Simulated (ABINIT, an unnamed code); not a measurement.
**Nb (Im-3m): electron-phonon coupling**

Wanted: the coupling constant λ of Nb (Im-3m) at ambient pressure.

Calculated with ABINIT 10.8.3; DFT PBE, scalar-relativistic, plane waves, PseudoDojo norm-conserving pseudopotentials.

The database entry behind the starting cell differs from later determinations by our own check (about 0.8 % long, hydrogen-cycled sample), so it need not match the best structure at ambient conditions.

### 1. The starting structure

It takes space group Im-3m (No. 229, cubic). The conventional cell has a = 3.328 Å, b = 3.328 Å, c = 3.328 Å, α = 90.00°, β = 90.00°, γ = 90.00°. Nb has 8 Nb at 2.88 Å nearest.

### 2. A probe with smearing

A first run with smearing and empty bands tells whether the crystal has a gap, which decides between fixed occupations and smearing later on.

The input, probe.abi:

```
# ground state
tolvrs 1.0d-08
prtden 1
prtwf 1

# basis, mesh and filling
ecut 37.0
ngkpt 8 8 8
nshiftk 1
shiftk 0.0 0.0 0.0
istwfk *1
occopt 7
tsmear 0.005
nband 12
nstep 100
diemac 9.0
prtebands 0
prtgsr 0

# cell and atoms
acell 5.446277508 5.446277508 5.446277508
rprim 
    -0.5773502692 0.5773502692 0.5773502692
    0.5773502692 -0.5773502692 0.5773502692
    0.5773502692 0.5773502692 -0.5773502692
ntypat 1
znucl 41
natom 1
typat 1
xred 
    0.0 0.0 0.0
pp_dirpath "./pseudo"
pseudos "Nb.upf"
```

Command:

```sh
$ OMP_NUM_THREADS=1 mpirun -n 16 abinit probe.abi > probe.log
```

Numbers of over 12 decimals in the logs are rounded to 6 here.

probe.abo, the main output file:

```text
[banners, grids, parts of the stress and lines that vanish by symmetry left out]
- input  file    -> probe.abi
- output file    -> probe.abo
- root for input  files -> probei
[...]
Symmetries : space group Im -3 m (#229); Bravais cI (body-center cubic)
[...]
mpw =        1409          nfft =       27000          nkpt =          29
[...]
== DATASET  1 ==================================================================
[...]
-    --> not optimal distribution: autoparal keyword recommended in input file <--
[...]
cutoff_energies: {ecut:  37.0, pawecutdg:  -1.0, }
[...]
ETOT  1  -62.254688169458    -6.225E+01 1.645E-01 6.957E+01
 ETOT  2  -62.284115617675    -2.943E-02 7.712E-03 1.252E+01
 ETOT  3  -62.286994757998    -2.879E-03 4.901E-04 2.593E-03
 ETOT  4  -62.286995532797    -7.748E-07 2.566E-04 3.026E-05
 ETOT  5  -62.286995538955    -6.158E-09 7.183E-05 3.849E-07
 ETOT  6  -62.286995539025    -7.087E-11 3.857E-05 1.258E-10
 At SCF step    6       vres2   =  1.26E-10 < tolvrs=  1.00E-08 =>converged.
[...]
sigma(1 1)=  9.29722010E-05  sigma(3 2)=  0.00000000E+00
  sigma(2 2)=  9.29722010E-05  sigma(3 1)=  0.00000000E+00
  sigma(3 3)=  9.29722010E-05  sigma(2 1)=  0.00000000E+00
[...]
convergence: {deltae: -7.087E-11, res2:  1.258E-10, residm:  3.857E-05, diffor: null, }
etotal    :  -6.22869955E+01
[...]
sigma(1 1)=  9.29722010E-05  sigma(3 2)=  0.00000000E+00
  sigma(2 2)=  9.29722010E-05  sigma(3 1)=  0.00000000E+00
  sigma(3 3)=  9.29722010E-05  sigma(2 1)=  0.00000000E+00
[...]
- sigma(1 1)=  2.73533659E+00  sigma(3 2)=  0.00000000E+00
- sigma(2 2)=  2.73533659E+00  sigma(3 1)=  0.00000000E+00
- sigma(3 3)=  2.73533659E+00  sigma(2 1)=  0.00000000E+00
[...]
fcart     -0.0000000000E+00 -0.0000000000E+00 -0.0000000000E+00
           strten      9.2972200957E-05  9.2972200957E-05  9.2972200957E-05
================================================================================

[key lines of the parts left out:]
pressure_GPa:  -2.7353E+00
```

Elapsed: 2.2 s, on 16 MPI ranks of Arm Neoverse V2, shared host; 33 s of CPU time.

Numbers from this step:

* volume per atom: 18.43 Å³
* pressure: -2.735 GPa
* gap on the k-mesh: 0 eV

No gap opens on this mesh, so smearing is kept; the printed pressure holds the stress of the finite basis too.

### 3. Relaxing the cell and atoms

The harmonic expansion needs vanishing forces, and a free crystal bears no stress, so cell and atoms are brought to rest. Stress is more sensitive to the basis than forces are: the last 3 Ha under the cutoff are smoothed with ecutsm, and the cutoff is raised above that of the later runs.

The input, relax.abi:

```
# relaxation
ionmov 2
optcell 2
dilatmx 1.08
ntime 40
tolmxf 1.0d-05
tolvrs 1.0d-14
prtwf 0
prtden 0
chksymtnons 0

# basis, mesh and filling
ecut 46.0
ecutsm 3.0
ngkpt 12 12 12
nshiftk 1
shiftk 0.0 0.0 0.0
istwfk *1
occopt 7
tsmear 0.01
nband 12
nstep 100
diemac 1000000.0
prtebands 0
prtgsr 0

# cell and atoms
acell 5.446277508 5.446277508 5.446277508
rprim 
    -0.5773502692 0.5773502692 0.5773502692
    0.5773502692 -0.5773502692 0.5773502692
    0.5773502692 0.5773502692 -0.5773502692
ntypat 1
znucl 41
natom 1
typat 1
xred 
    0.0 0.0 0.0
pp_dirpath "./pseudo"
pseudos "Nb.upf"
```

Command:

```sh
$ OMP_NUM_THREADS=1 mpirun -n 16 abinit relax.abi > relax.log
```

relax.abo, the main output file:

```text
[banners, grids, parts of the stress and lines that vanish by symmetry left out]
- input  file    -> relax.abi
- output file    -> relax.abo
- root for input  files -> relaxi
[...]
Symmetries : space group Im -3 m (#229); Bravais cI (body-center cubic)
[...]
mpw =        2382          nfft =       46656          nkpt =          72
[...]
== DATASET  1 ==================================================================
[...]
cutoff_energies: {ecut:  46.0, pawecutdg:  -1.0, }
[...]
ETOT  1  -62.253064831465    -6.225E+01 1.771E-01 1.187E+02
 ETOT  2  -62.284967565673    -3.190E-02 1.862E-02 1.677E+01
 ETOT  3  -62.287215060754    -2.247E-03 2.530E-03 3.109E-03
 ETOT  4  -62.287215776370    -7.156E-07 2.544E-03 6.494E-05
 ETOT  5  -62.287215783142    -6.772E-09 1.925E-04 5.837E-07
[...]
At SCF step    8       vres2   =  2.24E-15 < tolvrs=  1.00E-14 =>converged.
[...]
sigma(1 1)=  8.75127863E-05  sigma(3 2)=  0.00000000E+00
  sigma(2 2)=  8.75127863E-05  sigma(3 1)=  0.00000000E+00
  sigma(3 3)=  8.75127863E-05  sigma(2 1)=  0.00000000E+00
[...]
convergence: {deltae:  1.378E-12, res2:  2.243E-15, residm:  1.825E-04, diffor: null, }
etotal    :  -6.22872158E+01
[...]
ETOT  1  -62.287097620116    -6.229E+01 3.292E+00 1.456E+00
[...]
At SCF step    8       vres2   =  3.42E-16 < tolvrs=  1.00E-14 =>converged.
[...]
sigma(1 1)=  4.34513866E-05  sigma(3 2)=  0.00000000E+00
  sigma(2 2)=  4.34513866E-05  sigma(3 1)=  0.00000000E+00
  sigma(3 3)=  4.34513866E-05  sigma(2 1)=  0.00000000E+00
[...]
convergence: {deltae:  1.506E-12, res2:  3.422E-16, residm:  6.982E-05, diffor: null, }
etotal    :  -6.22872799E+01
[...]
ETOT  1  -62.287131349528    -6.229E+01 3.223E-02 1.357E+00
[...]
At SCF step    8       vres2   =  2.99E-16 < tolvrs=  1.00E-14 =>converged.
[...]
sigma(1 1)= -8.10143752E-07  sigma(3 2)=  0.00000000E+00
  sigma(2 2)= -8.10143752E-07  sigma(3 1)=  0.00000000E+00
  sigma(3 3)= -8.10143752E-07  sigma(2 1)=  0.00000000E+00
[...]
convergence: {deltae: -3.133E-12, res2:  2.994E-16, residm:  3.853E-05, diffor: null, }
etotal    :  -6.22873001E+01
[...]
ETOT  1  -62.287300098457    -6.229E+01 3.092E-05 4.482E-04
[...]
ETOT  5  -62.287300154053     2.004E-12 6.504E-06 1.420E-12
 ETOT  6  -62.287300154055    -1.833E-12 1.521E-05 5.240E-15
 At SCF step    6       vres2   =  5.24E-15 < tolvrs=  1.00E-14 =>converged.
[...]
sigma(1 1)=  7.17581099E-09  sigma(3 2)=  0.00000000E+00
  sigma(2 2)=  7.17581098E-09  sigma(3 1)=  0.00000000E+00
  sigma(3 3)=  7.17581098E-09  sigma(2 1)=  0.00000000E+00
[...]
convergence: {deltae: -1.833E-12, res2:  5.240E-15, residm:  1.521E-05, diffor: null, }
etotal    :  -6.22873002E+01
[...]
At Broyd/MD step   4, gradients are converged :
[...]
sigma(1 1)=  7.17581099E-09  sigma(3 2)=  0.00000000E+00
  sigma(2 2)=  7.17581098E-09  sigma(3 1)=  0.00000000E+00
  sigma(3 3)=  7.17581098E-09  sigma(2 1)=  0.00000000E+00
[...]
- sigma(1 1)=  2.11119648E-04  sigma(3 2)=  0.00000000E+00
- sigma(2 2)=  2.11119648E-04  sigma(3 1)=  0.00000000E+00
- sigma(3 3)=  2.11119648E-04  sigma(2 1)=  0.00000000E+00
[...]
fcart     -0.0000000000E+00 -0.0000000000E+00 -0.0000000000E+00
           strten      7.1758109853E-09  7.1758109836E-09  7.1758109836E-09
================================================================================

[key lines of the parts left out:]
pressure_GPa:  -2.1112E-04
Total energy (etotal) [Ha]= -6.22873001540548E+01
```

It took 12 s on 16 MPI ranks.

Relaxation path:

```
step  energy less that of the first step (eV)  largest force (eV/Å)  volume (Å³)
   1                                   0.0000                0.0000        18.43
   2                                  -0.0017                0.0000        18.28
   3                                  -0.0023                0.0000        18.14
   4                                  -0.0023                0.0000        18.15
```

```
conventional cell, symmetrised  before  after  change
                         a (Å)   3.328  3.311  -0.5 %
                         b (Å)   3.328  3.311  -0.5 %
                         c (Å)   3.328  3.311  -0.5 %
              volume (Å³/atom)   18.43  18.15  -1.5 %
```

The relaxed structure:

```xyz
1
Lattice="-1.6554 1.6554 1.6554 1.6554 -1.6554 1.6554 1.6554 1.6554 -1.6554" Properties=species:S:1:pos:R:3 pbc="T T T"
Nb    0.0000    0.0000    0.0000
```

This step gave:

```yaml
volume_per_atom: 18.15 Å³
pressure: -2.11e-4 GPa
```

The volume changes by -1.5 % in this run and stands -1.5 % from the first cell.

### 4. Self-consistent run for the response

First-order wavefunctions inherit every error of the ground state, hence the very tight tolvrs. Smearing stays on, as the first look found no gap above 0.3 eV.

The input, gs.abi:

```
# ground state
tolvrs 1.0d-16
prtden 1
prtwf 1

# basis, mesh and filling
ecut 37.0
ngkpt 12 12 12
nshiftk 1
shiftk 0.0 0.0 0.0
istwfk *1
occopt 7
tsmear 0.01
nband 12
nstep 100
diemac 1000000.0
prtebands 0
prtgsr 0

# cell and atoms
acell 5.418348829 5.418348829 5.418348829
rprim 
    -0.5773502692 0.5773502692 0.5773502692
    0.5773502692 -0.5773502692 0.5773502692
    0.5773502692 0.5773502692 -0.5773502692
ntypat 1
znucl 41
natom 1
typat 1
xred 
    0.0 0.0 0.0
pp_dirpath "./pseudo"
pseudos "Nb.upf"
```

Command:

```sh
$ OMP_NUM_THREADS=1 mpirun -n 16 abinit gs.abi > gs.log
```

gs.abo, the main output file:

```text
[banners, grids, parts of the stress and lines that vanish by symmetry left out]
- input  file    -> gs.abi
- output file    -> gs.abo
- root for input  files -> gsi
[...]
Symmetries : space group Im -3 m (#229); Bravais cI (body-center cubic)
[...]
mpw =        1333          nfft =       27000          nkpt =          72
[...]
== DATASET  1 ==================================================================
[...]
cutoff_energies: {ecut:  37.0, pawecutdg:  -1.0, }
[...]
ETOT  1  -62.254084084089    -6.225E+01 1.908E-01 6.651E+01
 ETOT  2  -62.285059302694    -3.098E-02 5.586E-02 9.093E+00
 ETOT  3  -62.287139185238    -2.080E-03 2.961E-03 1.787E-03
 ETOT  4  -62.287139813190    -6.280E-07 1.366E-03 3.952E-05
 ETOT  5  -62.287139820531    -7.341E-09 2.614E-04 3.821E-07
 ETOT  6  -62.287139820602    -7.110E-11 5.523E-04 1.672E-10
 ETOT  7  -62.287139820603    -1.108E-12 2.045E-04 3.123E-12
 ETOT  8  -62.287139820603    -3.624E-13 3.785E-04 6.601E-16
 ETOT  9  -62.287139820603     7.461E-13 2.169E-04 4.784E-18
 At SCF step    9       vres2   =  4.78E-18 < tolvrs=  1.00E-16 =>converged.
[...]
sigma(1 1)=  1.92377811E-05  sigma(3 2)=  0.00000000E+00
  sigma(2 2)=  1.92377811E-05  sigma(3 1)=  0.00000000E+00
  sigma(3 3)=  1.92377811E-05  sigma(2 1)=  0.00000000E+00
[...]
convergence: {deltae:  7.461E-13, res2:  4.784E-18, residm:  2.169E-04, diffor: null, }
etotal    :  -6.22871398E+01
[...]
sigma(1 1)=  1.92377811E-05  sigma(3 2)=  0.00000000E+00
  sigma(2 2)=  1.92377811E-05  sigma(3 1)=  0.00000000E+00
  sigma(3 3)=  1.92377811E-05  sigma(2 1)=  0.00000000E+00
[...]
- sigma(1 1)=  5.65995061E-01  sigma(3 2)=  0.00000000E+00
- sigma(2 2)=  5.65995061E-01  sigma(3 1)=  0.00000000E+00
- sigma(3 3)=  5.65995061E-01  sigma(2 1)=  0.00000000E+00
[...]
fcart     -0.0000000000E+00 -0.0000000000E+00 -0.0000000000E+00
           strten      1.9237781097E-05  1.9237781097E-05  1.9237781097E-05
================================================================================

[key lines of the parts left out:]
pressure_GPa:  -5.6600E-01
```

Wall time 3.5 s (16 MPI ranks).

Numbers from this step:

```yaml
pressure: -0.5660 GPa
```

The cell stands at -0.57 GPa: the relaxation ran with a smoothed and higher cutoff, and the difference is a stress of the finite basis.

[end of part 1 of 7]

[Host names and launcher messages were left out of these logs when they were recorded.]

[Logs are printed without paths, hosts, clocks, repeated set-up lines and the standing remarks that a program may print on its own settings, such as how far it seeks lower states.]

[Hosts, paths, dates, database ids (printed as entryN), source tags and the programs' standing remarks are cut or masked in the printed files.]
